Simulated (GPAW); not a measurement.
Consider KPF6 (R-3).

```
K P F
1.0
     3.55926    2.05494    2.32759
    -3.55926    2.05494    2.32759
     0.00000   -4.10988    2.32759
K P F
1 1 6
Direct
  0.50000 0.50000 0.50000
  0.00000 0.00000 0.00000
  0.92281 0.21813 0.26351
  0.73649 0.07719 0.78187
  0.78187 0.73649 0.07719
  0.07719 0.78187 0.73649
  0.21813 0.26351 0.92281
  0.26351 0.92281 0.21813
```

Absorber: atom 2, with 6 F at 1.62 Å (octahedral, site symmetry -3). Method: GPAW, LDA, full core hole (charged cell), 24-atom cell with 7.0 Å between holes, 3×3×3 k points, dipole transitions, Gaussian full width 0.9 eV up to 4 eV, rising linearly to 3.5 eV at 25 eV.

**Question.** Where do the maxima of the P K edge fall?

Main maxima up to 24 eV above the zero (height): 4.1 eV (15.57) and 7.5 eV (0.67). A K edge sees empty p states on the absorber. The total-energy difference plus the lowest empty eigenvalue puts the zero at 2154.86 eV. One term is added: -15.84 eV, since the hole is spin-paired here and a spin-polarised one costs that much less in the free atom (computed apart). The photon energy is then 2139.02 eV. The functional and the charged cell's background leave an error in such absolute values: in the free atom LDA prices this hole 8.5 eV below PBE (computed apart), and PBE is itself good to a few eV.

The P K spectrum (energy from the lowest empty level; intensity scaled to a mean of 1 over the first 20 eV; polarised curves are means over the symmetry-equivalent atoms):

```csv
E (eV),isotropic,ε ⊥ c,ε ∥ c
-2.0,0.00,0.00,0.00
-1.4,0.00,0.00,0.00
-0.8,0.00,0.00,0.00
-0.2,0.00,0.00,0.00
0.4,0.00,0.00,0.00
1.0,0.00,0.00,0.00
1.6,0.00,0.00,0.00
2.2,0.00,0.00,0.00
2.8,0.12,0.13,0.11
3.4,4.16,4.45,3.59
4.0,15.51,15.69,15.15
4.6,6.69,6.27,7.53
5.2,0.70,0.62,0.86
5.8,0.30,0.26,0.39
6.4,0.51,0.55,0.45
7.0,0.64,0.74,0.42
7.6,0.66,0.70,0.60
8.2,0.53,0.47,0.64
8.8,0.29,0.23,0.41
9.4,0.15,0.13,0.20
10.0,0.11,0.11,0.12
10.6,0.09,0.09,0.09
11.2,0.07,0.08,0.07
11.8,0.07,0.07,0.07
12.4,0.07,0.08,0.06
13.0,0.08,0.09,0.06
13.6,0.09,0.10,0.06
14.2,0.12,0.12,0.11
14.8,0.16,0.15,0.19
15.4,0.21,0.18,0.29
16.0,0.26,0.22,0.34
16.6,0.28,0.25,0.34
17.2,0.28,0.27,0.29
17.8,0.26,0.28,0.23
18.4,0.25,0.27,0.20
19.0,0.24,0.25,0.21
19.6,0.24,0.24,0.23
20.2,0.25,0.24,0.26
20.8,0.27,0.26,0.29
21.4,0.30,0.30,0.30
22.0,0.33,0.35,0.31
22.6,0.36,0.39,0.31
23.2,0.37,0.40,0.31
23.8,0.36,0.39,0.30
24.4,0.34,0.36,0.29
25.0,0.30,0.32,0.27
25.6,0.28,0.28,0.26
26.2,0.26,0.26,0.25
26.8,0.25,0.25,0.25
27.4,0.25,0.25,0.26
28.0,0.27,0.26,0.27
28.6,0.28,0.28,0.29
29.2,0.30,0.30,0.31
29.8,0.33,0.32,0.34
30.4,0.35,0.33,0.37
31.0,0.36,0.34,0.41
31.6,0.38,0.36,0.44
```

The mesh is coarse (0.34 Å⁻¹ between points), so small maxima may be mesh ripples. The structure is a computed Materials Project entry and may be a hypothetical form.

What the underlying runs cost (GPAW, LDA, KPF6, cutoff 500 eV), all on 4 MPI ranks of Arm Neoverse V2, shared host:

| run | atoms | k-mesh | spectrum's k-mesh | empty bands | core hole | wall time |
| --- | --- | --- | --- | --- | --- | --- |
| SCF | 8 | 6×6×6 | – | – | – | 41 s |
| core-level spectrum | 24 | 2×2×2 | 3×3×3 | 185 | FCH | 6.6 min |

[Banner, clock and machine lines of the logs are left out without a mark of their own.]

[Logs are printed without paths, hosts, clocks, repeated set-up lines and the standing remarks that a program may print on its own settings, such as how far it seeks lower states.]

[Hosts, paths, dates, database ids (printed as entryN), source tags and the programs' standing remarks are cut or masked in the printed files.]

[Lists of maxima count a maximum above −3 eV only where it reaches 4 % of the highest in the window and stands out from its surroundings by 2 % of it (1.5 % where it reaches 55 %); shoulders and weaker maxima are passed over, and of the rest the first, up to two pre-edge ones and the few strongest are named.]
